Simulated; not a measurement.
# Charge state +1 of Se_In in In2Si2O7 (C2/m), part 2 of 2

Wanted: the geometry of Se_In at charge +1 in In2Si2O7 (C2/m), and the states that it brings. We take a cell of 44 host atoms with 1 In taken out and 1 Se put in.

Plane-wave PAW DFT, r2SCAN; relaxation and single points of a defect supercell at fixed charge in a uniform background.

So far: Starting point; Relaxation, r2SCAN.

### Step 3. Single point

Level of this step: plane-wave PAW DFT, r2SCAN; single point of a charged defect supercell on the structure relaxed with r2SCAN.

This run also reports how far each state near the gap is spread.

Contents of qp1.point/input.yaml:

```yaml
crystal:
  checkpoint: "../qp1.relax.run"
  host: checkpoint
total_charge: 1
basis:
  ecutwfc: 500
  xc_grid: 2
hamiltonian:
  xc: r2scan
kpoints:
  mp_grid: { grid: [1, 1, 1], shift: [0.25, 0.25, 0.25] }
scf:
  occupations: { method: fixed }
  max_iter: 80
output:
  forces: true
  eigenvalues: true
  charged_corrections:
    epsilon: [[3.68, 0.0, 0.05], [0.0, 3.49, 0.0], [0.05, 0.0, 3.35]]
    static_epsilon: [[11.25, 0.0, -1.18], [0.0, 9.06, 0.0], [-1.18, 0.0, 8.72]]
    defect_position: [0.346113, 0.653887, 0.346113]
  eigenstates: { localisation: true }
  populations: true
  band_densities: [{ bands: [v1, v1] }, { bands: [c1, c1] }]
  write_density: true
  write_potential: true
  volumetric_format: npy
  elf: true
checkpoint:
  read: "../qp1.relax.run"
  write: "../qp1.point.run"
  compress: false
  write_wavefunctions: false
  write_every: 100000
```

On the command line:

```
$ dft run input.yaml --threads 2 --pin off --max-ram 3768MiB --backend cpu --events-out ev --progress --plain --runs-dir out
```

Numbers of over 12 decimals in the logs are rounded to 6 here.

The program printed:

```text
[...]
crystal.checkpoint: the structure is that of <dir>, a `relax` run, at its step 12: its result, under r2scan at a charge of 1 e; 44 atoms read, 0 with a starting moment; crystal.structure_sha256 for this input is
[...]
Crystal: 44 atoms, lattice volume = 527.477 Å³
Basis set: ecut = 500 eV, 13385 PW (Γ), exchange–correlation on 144×108×160 points (8 copies of the dense FFT grid, shifted against one another)
Bands: 197, of which v1, the nominal top of the filled ones, is band 153 counted from 1 (152 counted from 0)
Symmetry: 1 space group operations
[...]
k-points: 1
[...]
Stability of the state it starts from, as read at its close in the unpolarized treatment: not read negative (Ritz values of 1 − χ₀K, real part plus size of imaginary part, from 0.99 to 1.3, by its mixing steps under no symmetry)
[...]
SCF iter   1: F=—  HF=-65833.880217 eV  |F-HF|=—  |Δ(HF+E_count)|=         —  Δρ=7.49e-7  dr2=2.41e-9  dr2_τ=2.11e-10  ethr=2.50e-12  ⟨swp⟩=3.0  Hψ=479  notcnv=0
[...]
SCF iter   2: F=-65833.880217 eV  HF=-65833.880217 eV  |F-HF|=7.28e-10  |Δ(HF+E_count)|=   1.08e-9  Δρ=4.50e-7  dr2=1.02e-9  dr2_τ=4.93e-11  ethr=1.00e-12  ⟨swp⟩=6.0  Hψ=888  notcnv=0
SCF 1 converged in 2 iterations: F = -65833.880217 eV  dr2 = 1.02e-9
[...]
SCF converged after 2 iterations
Free energy (F): -65833.880217 eV
[...]
Internal energy: -65833.880217 eV  (E = F + TS)
E sigma→0 (E₀):  -65833.880217 eV
Fermi energy:    6.112386 eV
[...]
--- Forces (eV/Å), atoms counted from 1 ---
  atom   1  Se     0.00159012    -0.01434723     0.00810024
  atom   2  In    -0.00810059     0.00543119     0.00092056
  [... 9 atoms left out ...]
  atom  12  Si    -0.00732418    -0.01668021     0.00434944
  atom  13  Si    -0.00719648    -0.00330695    -0.00447594
  atom  14  Si    -0.00078879     0.00047176     0.00134300
  [... 2 atoms left out ...]
  atom  17  O      0.00070833    -0.00258473     0.00277541
  [... 3 atoms left out ...]
  atom  21  O     -0.00163475     0.00311717     0.00032176
  [... 5 atoms left out ...]
  atom  27  O      0.01211957     0.00320490    -0.00340719
  [... 2 atoms left out ...]
  atom  30  O      0.00170777    -0.00699891    -0.00087208
  [... 6 atoms left out ...]
  atom  37  O     -0.00096414     0.00628830    -0.01116364
  [... 3 atoms left out ...]
  atom  41  O      0.00177047     0.00622419     0.00443092
  [... 3 atoms left out ...]
  max |Σ_I F_I| component: 1.04e-3 eV/Å
[...]
F Makov-Payne    = n/a  (the rows are of the electrons' constant alone; dft place-levels tells what screens the charge)
[...]
--- Band table (eV) ---
[...]
--- Löwdin populations: 44 sites ---
  site symbol       q [e]
     0     Se     14.2988
     1     In     11.6300
  [... 9 atoms left out ...]
    11     Si      2.2228
    12     Si      2.2134
    13     Si      2.2158
  [... 2 atoms left out ...]
    16      O      6.7888
  [... 3 atoms left out ...]
    20      O      6.8047
  [... 5 atoms left out ...]
    26      O      6.7297
  [... 2 atoms left out ...]
    29      O      6.7610
  [... 6 atoms left out ...]
    36      O      6.7246
  [... 3 atoms left out ...]
    40      O      6.7143
  [... 3 atoms left out ...]
  spilling = 0.007497 (of n_electrons = 306.000000)
--- Band densities, each state counted as filled ---
  window                                       electrons  max residual (eV)  cut levels
  bands: [v1, v1]                               2.000000            6.6e-10           0
  bands: [c1, c1]                               2.000000             1.1e-5           0
```

Wall time 15 s (2 threads of Arm Neoverse V1, shared host); peak memory 1.1 GiB; 30 s of CPU time.

From eigenstates.tsv, first k-point; energies on the run's zero. The participation number counts the atoms that a state is spread over, of 44; bands count from 0.

```tsv
spin	band	energy (eV)	occupation	participation	largest share on	share
both	147	5.679	2.00	20.4	O20	0.09
both	148	5.757	2.00	14.2	O32	0.14
both	149	5.846	2.00	12.5	O21	0.20
both	150	5.888	2.00	14.7	O28	0.12
both	151	6.035	2.00	8.7	O43	0.23
both	152	6.112	2.00	11.8	O21	0.17
both	153	9.924	0.00	5.0	Se1	0.41
both	154	10.219	0.00	26.4	Se1	0.12
both	155	10.684	0.00	4.5	Se1	0.43
both	156	10.848	0.00	5.3	Se1	0.40
both	157	11.613	0.00	10.7	In5	0.26
```

Under r2SCAN at one point at (¼, ¼, ¼), the highest filled state is spread over 12 of 44 atoms, and the lowest empty one, 3.81 eV above it, is spread over 5 of 44 atoms.

Löwdin populations of the atoms near the centre, and their excess over far atoms of the same element, which can also hold differences between inequivalent host sites (the log counts sites from 0):

```tsv
atom	distance from the centre (Å)	electrons	excess
Se1	0.19	14.299	-
O41	2.05	6.714	-0.091
O37	2.06	6.725	-0.081
O27	2.11	6.730	-0.076
O17	2.12	6.789	-0.017
O21	2.14	6.805	-0.001
O30	2.16	6.761	-0.044
Si14	3.39	2.216	0.005
```

Smooth density of the highest filled band in the ac plane at fractional y = 0.654, through the centre, with atoms of Se and In and Si and O within 0.45 Å of it.

Ten even steps from '0' (-0.05 Å⁻³) to '9' (0.11 Å⁻³), each cell a mean:
```
3333333333333333333333333333
3333333333333333333333333333
3334333333333333333333333333
3334433333333333333333333333
3333333333333333333333333333
3333333333333333333333333333
3333333333333333333333333333
3333333333333333333333333333
4433333333333333333333333333
3443333333333333333333333333
3346433333333333333333333333
3335533333333333333333333333
3333333333343333333333333333
3333334554334333333333333333
3333334555533333333333333333
3333333440353333333333333333
3333333343255333333444333333
3333333333454333333344333333
3333333333333333333333333333
3333333333333443333333333333
3433333333333597333333333333
3343333333333345433333333333
3344333333333333653333333333
3334433333333333343333333333
```
Columns run along a (9.8 Å), rows up along c (10.9 Å). Atoms in or near the plane, at fractional coordinates: Se at (0.34, 0.33), In at (0.35, 0.85), Si at (0.90, 0.09), Si at (0.90, 0.60), O at (0.55, 0.10), O at (0.57, 0.59), O at (0.08, 0.07), O at (0.10, 0.55).

Smooth density of the lowest empty band in the ac plane at fractional y = 0.654, through the centre, with atoms of Se and In and Si and O within 0.45 Å of it.

Ten even steps from '0' (-0.20 Å⁻³) to '9' (0.28 Å⁻³), each cell a mean:
```
4444444444444444444444444444
4444444444444444444444444444
4444444444444444444444444444
4444444444444444444444444444
4444444444444444444444444444
4444444444444444444444444444
4444444444444444444444444444
4444444444444444444444444444
4444444444444444444444444444
4444444444444444444444444444
4469544444444444444444444444
4446544444444444444444444444
4444445544444444444444444444
4444457764444444444444444444
4444447974444444444444444444
4444444650366444444444444444
4444444453279644444444444444
4444444444568754444444444444
4444444444445544444444444444
4444444444444454444444444444
4444444444444499544444444444
4444444444444447644444444444
4444444444444445544444444444
4444444444444444444444444444
```
Columns run along a (9.8 Å), rows up along c (10.9 Å). Atoms in or near the plane, at fractional coordinates: Se at (0.34, 0.33), In at (0.35, 0.85), Si at (0.90, 0.09), Si at (0.90, 0.60), O at (0.55, 0.10), O at (0.57, 0.59), O at (0.08, 0.07), O at (0.10, 0.55).

Valence density in the ac plane at fractional y = 0.654, through the centre, with atoms of Se and In and Si and O within 0.45 Å of it. It is the smooth field of the valence electrons, not physical close to the nuclei.

Ten steps, logarithmic in the rise over the least value, from '0' (0 e/Å³) to '9' (31 e/Å³), each cell a mean:
```
0001111111111100111000000000
0000012343211100011000000000
0011112466531000011210000000
0012321367753000001332100000
0012332135664100001244310000
0001233212343200000134421000
0000112110111110000012321000
1110000000001232100000111111
3432100000001355420000110012
3555200000000256642000011002
2455420000000125653100001111
1134421000110012343100000111
0001221110111000111100000000
0000012332110000001000000000
0011112477420000011110000000
0012322479851000001221000000
0012343248863100001233200000
0001233222443100000133310000
0000112211122210000012221000
2210000000012332100001111111
4442100000002455410000110012
4565210000001256641000011012
2455420000000135542000001101
1123321001111012332100000111
```
Columns run along a (9.8 Å), rows up along c (10.9 Å). Atoms in or near the plane, at fractional coordinates: Se at (0.34, 0.33), In at (0.35, 0.85), Si at (0.90, 0.09), Si at (0.90, 0.60), O at (0.55, 0.10), O at (0.57, 0.59), O at (0.08, 0.07), O at (0.10, 0.55).

### Step 4. A variation

A result that moves with a numerical setting isn't converged in it, so settings are changed against the first run's last step.

Contents of qp1.try0/input.yaml:

```yaml
crystal:
  lattice:
    - [-1.04647659, 8.63339266, 4.59319761]
    - [5.60407151, 0.0, 4.59451601]
    - [6.6505481, 8.63339266, 0.0013184]
  atoms:
    - { symbol: Se, position: [0.3397032, 0.66093087, 0.33185524] }
    - { symbol: In, position: [0.34519464, 0.65164303, 0.84557834] }
[... 6 atom lines left out ...]
    - { symbol: Si, position: [0.09786913, 0.31155718, 0.40716358] }
[... 2 atom lines left out ...]
    - { symbol: Si, position: [0.59296936, 0.81689536, 0.90555966] }
    - { symbol: Si, position: [0.4067189, 0.18237886, 0.0976745] }
    - { symbol: Si, position: [0.40373906, 0.18832797, 0.59337243] }
[... 1 atom line left out ...]
    - { symbol: Si, position: [0.90438131, 0.68538058, 0.59666493] }
    - { symbol: O, position: [0.42449526, 0.34847816, 0.41172541] }
[... 3 atom lines left out ...]
    - { symbol: O, position: [0.41452162, 0.81664702, 0.42459976] }
[... 5 atom lines left out ...]
    - { symbol: O, position: [0.54890684, 0.64961921, 0.10144707] }
[... 2 atom lines left out ...]
    - { symbol: O, position: [0.09645264, 0.70066959, 0.55477787] }
[... 6 atom lines left out ...]
    - { symbol: O, position: [0.32905162, 0.93305031, 0.17632273] }
[... 3 atom lines left out ...]
    - { symbol: O, position: [0.18012323, 0.56003884, 0.32671236] }
[... 2 atom lines left out ...]
    - { symbol: O, position: [0.66039526, 0.05333905, 0.8390077] }
  host:
    repeats: [1, 1, 1]
    atoms:
      - { symbol: In, position: [0.3461329, 0.6538671, 0.3461329] }
      - { symbol: In, position: [0.3461329, 0.6538671, 0.8461329] }
      # ... 42 more atoms of the perfect host
total_charge: 1
basis:
  ecutwfc: 500
  xc_grid: 4
hamiltonian:
  xc: r2scan
kpoints:
  mp_grid: { grid: [1, 1, 1], shift: [0.25, 0.25, 0.25] }
scf:
  occupations: { method: fixed }
  max_iter: 80
output:
  forces: true
  eigenvalues: true
  charged_corrections:
    epsilon: [[3.68, 0.0, 0.05], [0.0, 3.49, 0.0], [0.05, 0.0, 3.35]]
    static_epsilon: [[11.25, 0.0, -1.18], [0.0, 9.06, 0.0], [-1.18, 0.0, 8.72]]
    defect_position: [0.346113, 0.653887, 0.346113]
accuracy: medium
```

The program printed:

```text
[...]
Crystal: 44 atoms, lattice volume = 527.477 Å³
Basis set: ecut = 500 eV, 13385 PW (Γ), exchange–correlation on 288×216×320 points (64 copies of the dense FFT grid, shifted against one another)
Bands: 197, of which v1, the nominal top of the filled ones, is band 153 counted from 1 (152 counted from 0)
Symmetry: 1 space group operations
[...]
k-points: 1
[...]
SCF iter   1: F=—  HF=-65833.193259 eV  |F-HF|=—  |Δ(HF+E_count)|=         —  Δρ=1.58e-2  dr2=1.11e0  dr2_τ=2.86e0  ethr=1.77e-3  ⟨swp⟩=5.0  Hψ=708  notcnv=0  defer=42
[...]
SCF iter   3: F=—  HF=-65833.883247 eV  |F-HF|=—  |Δ(HF+E_count)|=   1.88e-2  Δρ=1.95e-3  dr2=1.50e-2  dr2_τ=1.73e-3  ethr=5.25e-5  ⟨swp⟩=2.0  Hψ=278  notcnv=0  defer=22
automatic band count: iteration 3 solves 177 bands in place of 197: the levels show a gap, and the empty bands left out lie too high to hold charge; the band table lists the bands solved (type scf.n_extra_bands for more)
SCF iter   4: F=—  HF=-65833.881916 eV  |F-HF|=—  |Δ(HF+E_count)|=   1.33e-3  Δρ=6.81e-4  dr2=1.58e-3  dr2_τ=3.01e-4  ethr=4.90e-6  ⟨swp⟩=2.0  Hψ=312  notcnv=0  defer=22
[...]
SCF iter   9: F=-65833.882185 eV  HF=-65833.882185 eV  |F-HF|=1.32e-8  |Δ(HF+E_count)|=   1.41e-7  Δρ=3.42e-6  dr2=5.03e-8  dr2_τ=6.87e-9  ethr=3.27e-11  ⟨swp⟩=14.0  Hψ=889  notcnv=0
SCF 1 converged in 9 iterations: F = -65833.882185 eV  dr2 = 5.03e-8
[...]
SCF converged after 9 iterations
Free energy (F): -65833.882185 eV
[...]
Internal energy: -65833.882185 eV  (E = F + TS)
E sigma→0 (E₀):  -65833.882185 eV
Fermi energy:    6.112426 eV
[...]
--- Forces (eV/Å), atoms counted from 1 ---
  atom   1  Se     0.00167216    -0.01436091     0.00816708
  atom   2  In    -0.00811196     0.00544087     0.00091092
  [... 9 atoms left out ...]
  atom  12  Si    -0.00737137    -0.01670269     0.00431759
  atom  13  Si    -0.00715616    -0.00330621    -0.00443901
  atom  14  Si    -0.00081590     0.00046804     0.00130193
  [... 2 atoms left out ...]
  atom  17  O      0.00078988    -0.00242860     0.00266070
  [... 3 atoms left out ...]
  atom  21  O     -0.00160514     0.00296678     0.00054204
  [... 5 atoms left out ...]
  atom  27  O      0.01221663     0.00325316    -0.00329275
  [... 2 atoms left out ...]
  atom  30  O      0.00144576    -0.00690833    -0.00096322
  [... 6 atoms left out ...]
  atom  37  O     -0.00104768     0.00642217    -0.01130201
  [... 3 atoms left out ...]
  atom  41  O      0.00196665     0.00621812     0.00456668
  [... 3 atoms left out ...]
  max |Σ_I F_I| component: 3.01e-5 eV/Å
[...]
--- Band table (eV) ---
[...]
```

The job ended after 41 s (2 threads; peak memory 1.9 GiB; 80 s of CPU time).

The change under test: basis.xc_grid = 4 (was 2) and accuracy = "medium". Keys that steer the run, such as step limits, occupations and the start, can differ too, as the input shows.

The energy moves by -0.002 eV against the sound run on this structure.

### Step 5. Summary of results

```yaml
charge: +1
total_moment: none, the run has no spin polarisation
energy_gained_in_the_first_finished_relaxation_of_this_state_as_set_up: 1.23 eV, from the randomly displaced start
largest_displacement_from_the_ideal_sites: 0.22 Å
neighbours_of_se1: O 1.91, O 1.94, O 2.04, O 2.18, O 2.20, O 2.28 Å
move_of_se1_off_its_site: 0.18 Å
highest_filled_state_at_the_first_k_point: spread over 12 of 44 atoms
lowest_empty_state_at_the_first_k_point: 3.81 eV above it, spread over 5 of 44 atoms
```

In words: At charge +1 the cell relaxes by 1.23 eV from its start (a figure that depends in part on that start) in its first finished relaxation; after the last one (r2SCAN) atoms stand up to 0.22 Å from the ideal sites; at the first k-point the highest filled state is spread over 12 of 44 atoms and the lowest empty one lies 3.81 eV above it. The energy fell by 1.232 eV from the randomly displaced start; against the sites as typed, O36 ends farthest off, by 0.22 Å, once the mean shift is taken out. Keep in mind: one k-point off the zone centre stands for the whole zone; the images are only 7.2 Å apart; r2SCAN makes the gap too small and tends to spread out bound carriers; spin–orbit coupling, which can matter with heavy atoms, is left out.

[Logs are printed without paths, hosts, clocks, repeated set-up lines and the standing remarks that a program may print on its own settings, such as how far it seeks lower states.]

[Hosts, paths, dates, database ids (printed as entryN), source tags and the programs' standing remarks are cut or masked in the printed files.]

[A defect's name tells the site on which it was built; relaxed atoms can leave that site.]

[For some hosts the program warned that the k-mesh of the response run may be too coarse for force constants and the static dielectric constant; such warnings are not shown here.]
